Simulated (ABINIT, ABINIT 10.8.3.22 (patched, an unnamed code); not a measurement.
**A GW run on NaCl (Fm-3m) in ABINIT, with inputs changed**

Aim: change inputs of a GW run on NaCl (Fm-3m) and see what moves.

Program: ABINIT 10.8.3.22 (patched build). Level of theory: PBE and many-body steps on it, plane waves. Results are calculated unless marked as measured.

The database entry behind the starting cell differs from later determinations by our own check (an axis about 0.4 % short against later determinations), so it need not match the best structure at ambient conditions.

## (1) The starting structure

The structure is cubic, space group Fm-3m (No. 225). Conventional cell: a = 5.620 Å, b = 5.620 Å, c = 5.620 Å, α = 90.00°, β = 90.00°, γ = 90.00°. Nearest to Na lie 6 Cl at 2.81 Å. Cl has 6 Na at 2.81 Å nearest. Farther neighbours and most contacts between anions are not listed.

The cell and positions come from the Crystallography Open Database and are kept as given unless a step says otherwise.

## (2) Screening, 4×4×4 mesh, 37 bands, screening to 114.3 eV

This step: ABINIT 10.8.3.22 (patched build); RPA screening on PBE, plane waves, norm-conserving pseudopotentials.

The RPA dielectric matrix is built and inverted for each q.

run.abi

```
acell 3*1.0 Angstrom
rprim 
  0.000000000000 2.810000000000 2.810000000000
  2.810000000000 0.000000000000 2.810000000000
  2.810000000000 2.810000000000 0.000000000000
ntypat 2
znucl 11 17
natom 2
typat 1 2
xred 
  0.000000000000 0.000000000000 0.000000000000
  0.500000000000 0.500000000000 0.500000000000
pp_dirpath "pseudos"
pseudos "Na.upf, Cl.upf"
ecut 38
ngkpt 4 4 4
nshiftk 1
shiftk 0 0 0
kptopt 1
chksymbreak 0
istwfk *1
occopt 1
irdwfk 1
optdriver 3
nband 37
ecuteps 4.2
inclvkb 2
awtr 1
symchi 1
indata_prefix "in"
outdata_prefix "out"
tmpdata_prefix "tmp"
```

Command:

```bash
$ abinit run.abi > log
```

Output:

```text
.Version 10.8.3.22 of ABINIT. v10.8.2 released Aug 2026.

 Symmetries : space group Fm -3 m (#225); Bravais cF (face-center cubic)
[... echo of the input left out ...]
== DATASET  1 ==================================================================
-   mpi_nproc: 1, omp_nthreads: -1 (-1 if OMP is not activated)

--- !DatasetInfo
iteration_state: {dtset: 1, }
dimensions: {natom: 2, nkpt: 8, mband: 37, nsppol: 1, nspinor: 1, nspden: 1, mpw: 3383, }
cutoff_energies: {ecut:  38.0, pawecutdg:  -1.0, }
electrons: {nelect:   1.60000000E+01, charge:   0.00000000E+00, occopt:   1.00000000E+00, tsmear:   1.00000000E-02, }

 SCREENING: Calculation of the susceptibility and dielectric matrices

 Based on a program developped by R.W. Godby, V. Olevano, G. Onida, and L. Reining.
 Incorporated in ABINIT by V. Olevano, G.-M. Rignanese, and M. Torrent.
.Using double precision arithmetic ; gwpc =  8

[... cell and pseudopotentials left out ...]
--------------------------------------------------------------------------------

 ==== K-mesh for the wavefunctions ====
 Number of points in the irreducible wedge :     8
[... list of points left out ...]
 Together with 48 symmetry operations and time-reversal symmetry
 yields    64 points in the full Brillouin Zone.

 ==== Q-mesh for the screening function ====
 Number of points in the irreducible wedge :     8
[... list of points left out ...]
 Together with 48 symmetry operations and time-reversal symmetry
 yields    64 points in the full Brillouin Zone.

 setmesh: FFT mesh size selected  =    27x   27x   27
          total number of points  =        19683

 vcoul_init : cutoff-mode = AUXILIARY_FUNCTION
 q-points for optical limit:   1
     1)      0.000010    0.000020    0.000030

- screening: taking advantage of time-reversal symmetry
- Maximum band index for partially occupied states nbvw = 8
- Remaining bands to be divided among processors   nbcw = 29
- Number of bands treated by each node ~29

 Number of electrons calculated from density =   16.0000; Expected =   16.0000
 average of density, n =  0.053429
 r_s =    1.6471
 omega_plasma =   22.2968 [eV]

 calculating chi0 at frequencies [eV] :
  1    0.000000E+00    0.000000E+00
  2    0.000000E+00    2.229681E+01

--------------------------------------------------------------------------------
  q-point number  1        q = ( 0.000000, 0.000000, 0.000000) [r.l.u.]
--------------------------------------------------------------------------------
[... chi0 elements left out ...]
 For q-point:  0.000010 0.000020 0.000030
  dielectric constant =   2.3604
  dielectric constant without local fields =   2.7744

  Average fulfillment of the sum rule on Im[epsilon] for q-point    1 :     35.73  [%]
[... wings left out ...]
  q-point number  2        q = ( 0.250000, 0.000000, 0.000000) [r.l.u.]
--------------------------------------------------------------------------------
[... chi0 elements left out ...]
  Average fulfillment of the sum rule on Im[epsilon] for q-point    2 :     49.23  [%]

 [... 6 further q-points ...]
```

The job ended after 14 s (1 MPI rank of Arm Neoverse V1, shared host; peak memory 0.19 GiB).

This step gave:

| Item | Value |
| --- | --- |
| ε∞ with local fields, on this mesh, along the program's q direction | 2.360 |
| the same without local fields | 2.774 |
| plasma frequency | 22.30 eV |
| plane waves in the screening matrix | 113 |

Local fields lower ε∞ by 15 %. On a Γ-centred mesh this coarse the value itself is usually too large, while a short band sum pulls it down.

## (3) Base

The self-energy is evaluated for the states that the input lists, and the levels follow from it, in one-shot runs by the linearised quasiparticle equation.

This step: G0W0 on PBE, plane waves, norm-conserving pseudopotentials.

Edit run.abi of step 2 so:

```diff
@@ -23,8 +23,15 @@
 irdwfk 1
-optdriver 3
+optdriver 4
 nband 37
+gwcalctyp 0
+ecutsigx 38
+symsigma 1
+nkptgw 1
+kptgw 
+  0.0000000000 0.0000000000 0.0000000000
+bdgw 
+  6 12
 ecuteps 4.2
-inclvkb 2
-awtr 1
-symchi 1
+irdscr 1
+ppmodel 1
 indata_prefix "in"
```

Command:

```bash
$ abinit run.abi > log
```

Output:

```text
.Version 10.8.3.22 of ABINIT. v10.8.2 released Aug 2026.

 Symmetries : space group Fm -3 m (#225); Bravais cF (face-center cubic)
[... echo of the input left out ...]
== DATASET  1 ==================================================================
-   mpi_nproc: 1, omp_nthreads: -1 (-1 if OMP is not activated)

--- !DatasetInfo
iteration_state: {dtset: 1, }
dimensions: {natom: 2, nkpt: 8, mband: 37, nsppol: 1, nspinor: 1, nspden: 1, mpw: 3383, }
cutoff_energies: {ecut:  38.0, pawecutdg:  -1.0, }
electrons: {nelect:   1.60000000E+01, charge:   0.00000000E+00, occopt:   1.00000000E+00, tsmear:   1.00000000E-02, }

 SIGMA: Calculation of the GW corrections

 Based on a program developped by R.W. Godby, V. Olevano, G. Onida, and L. Reining.
 Incorporated in ABINIT by V. Olevano, G.-M. Rignanese, and M. Torrent.
.Using double precision arithmetic ; gwpc =  8

[... cell and pseudopotentials left out ...]
--------------------------------------------------------------------------------

 ==== K-mesh for the wavefunctions ====
 Number of points in the irreducible wedge :     8
[... list of points left out ...]
 Together with 48 symmetry operations and time-reversal symmetry
 yields    64 points in the full Brillouin Zone.

 ==== Q-mesh for screening function ====
 Number of points in the irreducible wedge :     8
[... list of points left out ...]
 Together with 48 symmetry operations and time-reversal symmetry
 yields    64 points in the full Brillouin Zone.

 vcoul_init : cutoff-mode = AUXILIARY_FUNCTION
 q-points for optical limit:   1
     1)      0.000010    0.000020    0.000030
 setmesh: FFT mesh size selected  =    45x   45x   45
          total number of points  =        91125

 Number of electrons calculated from density =   16.0000; Expected =   16.0000
 average of density, n =  0.053429
 r_s =    1.6471
 omega_plasma =   22.2968 [eV]

 === KS Band Gaps ===
  >>>> For spin  1
   Minimum direct gap =   5.1497 [eV], located at k-point      :   0.0000  0.0000  0.0000
   Fundamental gap    =   5.1497 [eV], Top of valence bands at :   0.0000  0.0000  0.0000
                                       Bottom of conduction at :   0.0000  0.0000  0.0000
 SIGMA fundamental parameters:
 PLASMON POLE MODEL  1
 number of plane-waves for SigmaX                 3383
 number of plane-waves for SigmaC and W            113
 number of plane-waves for wavefunctions          3383
 number of bands                                    37
 number of independent spin polarizations            1
 number of spinorial components                      1
 number of k-points in IBZ                           8
 number of q-points in IBZ                           8
 number of symmetry operations                      48
 number of k-points in BZ                           64
 number of q-points in BZ                           64
 number of frequencies for dSigma/dE                 9
 frequency step for dSigma/dE [eV]                0.25
 number of omega for Sigma on real axis              0
 max omega for Sigma on real axis  [eV]           0.00
 zcut for avoiding poles [eV]                     0.10

 EPSILON^-1 parameters (SCR file):
 dimension of the eps^-1 matrix on file            113
 dimension of the eps^-1 matrix used               113
 number of plane-waves for wavefunctions          3383
 number of bands                                    37
 number of q-points in IBZ                           8
 number of frequencies                               2
 number of real frequencies                          1
 number of imag frequencies                          1

 matrix elements of self-energy operator (all in [eV])

 Perturbative Calculation

--- !SelfEnergy_ee
iteration_state: {dtset: 1, }
kpoint     : [   0.000,    0.000,    0.000, ]
spin       : 1
KS_gap     :    5.150
QP_gap     :    7.917
Delta_QP_KS:    2.767
data: !SigmaeeData |
     Band     E0 <VxcDFT>   SigX SigC(E0)      Z dSigC/dE  Sig(E)    E-E0       E
        6  -0.539 -14.493 -18.927   2.387   0.816  -0.226 -16.163  -1.669  -2.208
        7  -0.539 -14.493 -18.927   2.387   0.816  -0.226 -16.163  -1.669  -2.208
        8  -0.539 -14.493 -18.927   2.387   0.816  -0.226 -16.163  -1.669  -2.208
        9   4.611  -8.178  -4.163  -2.748   0.867  -0.154  -7.080   1.098   5.709
       10  10.523  -8.376  -3.599  -2.834   0.860  -0.163  -6.706   1.671  12.194
       11  10.523  -8.376  -3.599  -2.834   0.860  -0.163  -6.706   1.671  12.194
       12  10.523  -8.376  -3.599  -2.834   0.860  -0.163  -6.706   1.671  12.194

== END DATASET(S) ==============================================================
================================================================================

 -outvars: echo values of variables after computation  --------
           etotal      0.0000000000E+00
            nband          37
             nkpt           8
          spgroup         225
 [... the other variables as echoed above ...]

 Calculation completed.
```

Elapsed: 4.3 s, on 1 MPI rank; peak memory 0.23 GiB.

Numbers from this step:

- G0W0 gap on the points computed: 7.917 eV
- starting gap on the mesh: 5.150 eV
- k of the valence top: 0, 0, 0
- k of the conduction bottom: 0, 0, 0
- Z at the valence top: 0.816
- Z at the conduction bottom: 0.867
- least direct G0W0 gap on the computed points: 7.917 eV

The gap on the mesh goes from 5.15 eV to 7.92 eV, a correction of +2.77 eV.

## (4) Scissors in G

Edit run.abi of step 3 so:

```diff
@@ -36,2 +36,3 @@
 ppmodel 1
+mbpt_sciss 0.5 eV
 indata_prefix "in"
```

Command:

```bash
$ abinit run.abi > log
```

Output:

```text
.Version 10.8.3.22 of ABINIT. v10.8.2 released Aug 2026.

 Symmetries : space group Fm -3 m (#225); Bravais cF (face-center cubic)
[... echo of the input left out ...]
== DATASET  1 ==================================================================
-   mpi_nproc: 1, omp_nthreads: -1 (-1 if OMP is not activated)

--- !DatasetInfo
iteration_state: {dtset: 1, }
dimensions: {natom: 2, nkpt: 8, mband: 37, nsppol: 1, nspinor: 1, nspden: 1, mpw: 3383, }
cutoff_energies: {ecut:  38.0, pawecutdg:  -1.0, }
electrons: {nelect:   1.60000000E+01, charge:   0.00000000E+00, occopt:   1.00000000E+00, tsmear:   1.00000000E-02, }

 SIGMA: Calculation of the GW corrections

 Based on a program developped by R.W. Godby, V. Olevano, G. Onida, and L. Reining.
 Incorporated in ABINIT by V. Olevano, G.-M. Rignanese, and M. Torrent.
.Using double precision arithmetic ; gwpc =  8

[... cell and pseudopotentials left out ...]
--------------------------------------------------------------------------------

 ==== K-mesh for the wavefunctions ====
 Number of points in the irreducible wedge :     8
[... list of points left out ...]
 Together with 48 symmetry operations and time-reversal symmetry
 yields    64 points in the full Brillouin Zone.

 ==== Q-mesh for screening function ====
 Number of points in the irreducible wedge :     8
[... list of points left out ...]
 Together with 48 symmetry operations and time-reversal symmetry
 yields    64 points in the full Brillouin Zone.

 vcoul_init : cutoff-mode = AUXILIARY_FUNCTION
 q-points for optical limit:   1
     1)      0.000010    0.000020    0.000030
 setmesh: FFT mesh size selected  =    45x   45x   45
          total number of points  =        91125

 Number of electrons calculated from density =   16.0000; Expected =   16.0000
[...]
number of frequencies for dSigma/dE                 9
 frequency step for dSigma/dE [eV]                0.25
 number of omega for Sigma on real axis              0
 max omega for Sigma on real axis  [eV]           0.00
 zcut for avoiding poles [eV]                     0.10
 scissor energy [eV]                              0.50

 EPSILON^-1 parameters (SCR file):
 dimension of the eps^-1 matrix on file            113
 dimension of the eps^-1 matrix used               113
 number of plane-waves for wavefunctions          3383
 number of bands                                    37
 number of q-points in IBZ                           8
 number of frequencies                               2
 number of real frequencies                          1
 number of imag frequencies                          1

 matrix elements of self-energy operator (all in [eV])

 Perturbative Calculation

--- !SelfEnergy_ee
iteration_state: {dtset: 1, }
kpoint     : [   0.000,    0.000,    0.000, ]
spin       : 1
KS_gap     :    5.150
QP_gap     :    7.961
Delta_QP_KS:    2.812
data: !SigmaeeData |
     Band     E0 <VxcDFT>   SigX SigC(E0)      Z dSigC/dE  Sig(E)    E-E0       E
        6  -0.539 -14.493 -18.927   2.408   0.816  -0.225 -16.147  -1.654  -2.192
        7  -0.539 -14.493 -18.927   2.408   0.816  -0.225 -16.147  -1.654  -2.192
        8  -0.539 -14.493 -18.927   2.408   0.816  -0.225 -16.147  -1.654  -2.192
        9   4.611  -8.178  -4.163  -2.756   0.867  -0.153  -7.019   1.158   5.769
       10  10.523  -8.376  -3.599  -2.841   0.860  -0.163  -6.641   1.735  12.259
       11  10.523  -8.376  -3.599  -2.841   0.860  -0.163  -6.641   1.735  12.259
       12  10.523  -8.376  -3.599  -2.841   0.860  -0.163  -6.641   1.735  12.259

== END DATASET(S) ==============================================================
================================================================================

 -outvars: echo values of variables after computation  --------
           etotal      0.0000000000E+00
            nband          37
             nkpt           8
          spgroup         225
 [... the other variables as echoed above ...]

 Calculation completed.
```

Run time: 4.3 s. Hardware: 1 MPI rank; peak memory 0.23 GiB.

This step gave:

```yaml
g0w0_gap_on_the_points_computed: 7.961 eV
starting_gap_on_the_mesh: 5.150 eV
k_of_the_valence_top: 0, 0, 0
k_of_the_conduction_bottom: 0, 0, 0
z_at_the_valence_top: 0.816
z_at_the_conduction_bottom: 0.867
least_direct_g0w0_gap_on_the_computed_points: 7.961 eV
```

## (5) Exchange cutoff of one hartree

Edit run.abi of step 4 so:

```diff
@@ -26,3 +26,3 @@
 gwcalctyp 0
-ecutsigx 38
+ecutsigx 1
 symsigma 1
@@ -36,3 +36,2 @@
 ppmodel 1
-mbpt_sciss 0.5 eV
 indata_prefix "in"
```

Command:

```bash
$ abinit run.abi > log
```

Output:

```text
.Version 10.8.3.22 of ABINIT. v10.8.2 released Aug 2026.

 Symmetries : space group Fm -3 m (#225); Bravais cF (face-center cubic)
[... echo of the input left out ...]
== DATASET  1 ==================================================================
-   mpi_nproc: 1, omp_nthreads: -1 (-1 if OMP is not activated)

--- !DatasetInfo
iteration_state: {dtset: 1, }
dimensions: {natom: 2, nkpt: 8, mband: 37, nsppol: 1, nspinor: 1, nspden: 1, mpw: 3383, }
cutoff_energies: {ecut:  38.0, pawecutdg:  -1.0, }
electrons: {nelect:   1.60000000E+01, charge:   0.00000000E+00, occopt:   1.00000000E+00, tsmear:   1.00000000E-02, }

 SIGMA: Calculation of the GW corrections

 Based on a program developped by R.W. Godby, V. Olevano, G. Onida, and L. Reining.
 Incorporated in ABINIT by V. Olevano, G.-M. Rignanese, and M. Torrent.
.Using double precision arithmetic ; gwpc =  8

[... cell and pseudopotentials left out ...]
--------------------------------------------------------------------------------

 ==== K-mesh for the wavefunctions ====
 Number of points in the irreducible wedge :     8
[... list of points left out ...]
 Together with 48 symmetry operations and time-reversal symmetry
 yields    64 points in the full Brillouin Zone.

 ==== Q-mesh for screening function ====
 Number of points in the irreducible wedge :     8
[... list of points left out ...]
 Together with 48 symmetry operations and time-reversal symmetry
 yields    64 points in the full Brillouin Zone.

 vcoul_init : cutoff-mode = AUXILIARY_FUNCTION
 q-points for optical limit:   1
     1)      0.000010    0.000020    0.000030
 setmesh: FFT mesh size selected  =    24x   24x   24
          total number of points  =        13824

 Number of electrons calculated from density =   16.0000; Expected =   16.0000
[...]
number of q-points in BZ                           64
 number of frequencies for dSigma/dE                 9
 frequency step for dSigma/dE [eV]                0.25
 number of omega for Sigma on real axis              0
 max omega for Sigma on real axis  [eV]           0.00
 zcut for avoiding poles [eV]                     0.10

 EPSILON^-1 parameters (SCR file):
 dimension of the eps^-1 matrix on file            113
 dimension of the eps^-1 matrix used                15
 number of plane-waves for wavefunctions          3383
 number of bands                                    37
 number of q-points in IBZ                           8
 number of frequencies                               2
 number of real frequencies                          1
 number of imag frequencies                          1

 matrix elements of self-energy operator (all in [eV])

 Perturbative Calculation

--- !SelfEnergy_ee
iteration_state: {dtset: 1, }
kpoint     : [   0.000,    0.000,    0.000, ]
spin       : 1
KS_gap     :    5.150
QP_gap     :    6.453
Delta_QP_KS:    1.304
data: !SigmaeeData |
     Band     E0 <VxcDFT>   SigX SigC(E0)      Z dSigC/dE  Sig(E)    E-E0       E
        6  -0.539 -14.493 -15.245   2.407   0.844  -0.186 -13.097   1.396   0.858
        7  -0.539 -14.493 -15.245   2.407   0.844  -0.186 -13.097   1.396   0.858
        8  -0.539 -14.493 -15.245   2.407   0.844  -0.186 -13.097   1.396   0.858
        9   4.611  -8.178  -2.218  -2.863   0.872  -0.147  -5.478   2.700   7.311
       10  10.523  -8.376  -2.455  -2.851   0.866  -0.155  -5.718   2.658  13.181
       11  10.523  -8.376  -2.455  -2.851   0.866  -0.155  -5.718   2.658  13.181
       12  10.523  -8.376  -2.455  -2.851   0.866  -0.155  -5.718   2.658  13.181

== END DATASET(S) ==============================================================
================================================================================

 -outvars: echo values of variables after computation  --------
           etotal      0.0000000000E+00
            nband          37
             nkpt           8
          spgroup         225
 [... the other variables as echoed above ...]

 Calculation completed.
```

Wall time 2.4 s (1 MPI rank); peak memory 0.19 GiB.

The run ended normally, though the input holds a fault or crude settings.

The fault put into this input: exchange cutoff of one hartree. It printed a gap of 6.45 eV, an artefact of the input.

## (6) Side by side

Times are wall times on 1 MPI rank of Arm Neoverse V1, shared host, good to a factor of about two. A run's time includes the screening step that it read.

| run | mesh | bands | screening cutoff (eV) | DFT gap (eV) | gap on the mesh (eV) | direct (eV) | ε∞ used | time |
| --- | --- | --- | --- | --- | --- | --- | --- | --- |
| base | 4×4×4 | 37 | 114.3 | 5.150 | 7.917 | 7.917 | 2.36 | 18 s |
| scissors in G | 4×4×4 | 37 | 114.3 | 5.150 | 7.961 | 7.961 | 2.36 | 18 s |

## (7) Results

```json
{
  "base": "7.917 eV",
  "scissors in G": "7.961 eV",
  "known limits": "not at the basis limit; coarse k mesh"
}
```

In words: Scissors in G: +0.044 eV against base (keys changed: mbpt_sciss). Bands and cutoff are finite, so the gap is not at the basis limit. The miss can reach some tenths of an eV and take either sign; the mesh is an error of its own. In the G0W0 runs levels were corrected at 1 k point alone, so a gap called «on the mesh» is the least over those, and an edge elsewhere would be missed. The 4×4×4 mesh is coarse for this cell, which bears on the long-range parts of exchange and screening.

[Paths, hosts, dates, memory and timing lines, banners, echoed tables and standing remarks are left out of the program output.]

[Logs are printed without paths, hosts, clocks, repeated set-up lines and the standing remarks that a program may print on its own settings, such as how far it seeks lower states.]

[Runs of the session that timed out or met a known fault of the program may be left out.]

[Hosts, paths, dates, database ids (printed as entryN), source tags and the programs' standing remarks are cut or masked in the printed files.]

[G0W0 gaps are taken among the corrected bands and points alone; a level outside them can change the order at an edge.]

[Where the unnamed code stands beside ABINIT at settings called matched, ABINIT's density can come from a denser mesh and the files from another edition; pairs whose starting gaps differed by over 0.03 eV were left out, so agreement reads better than it is.]
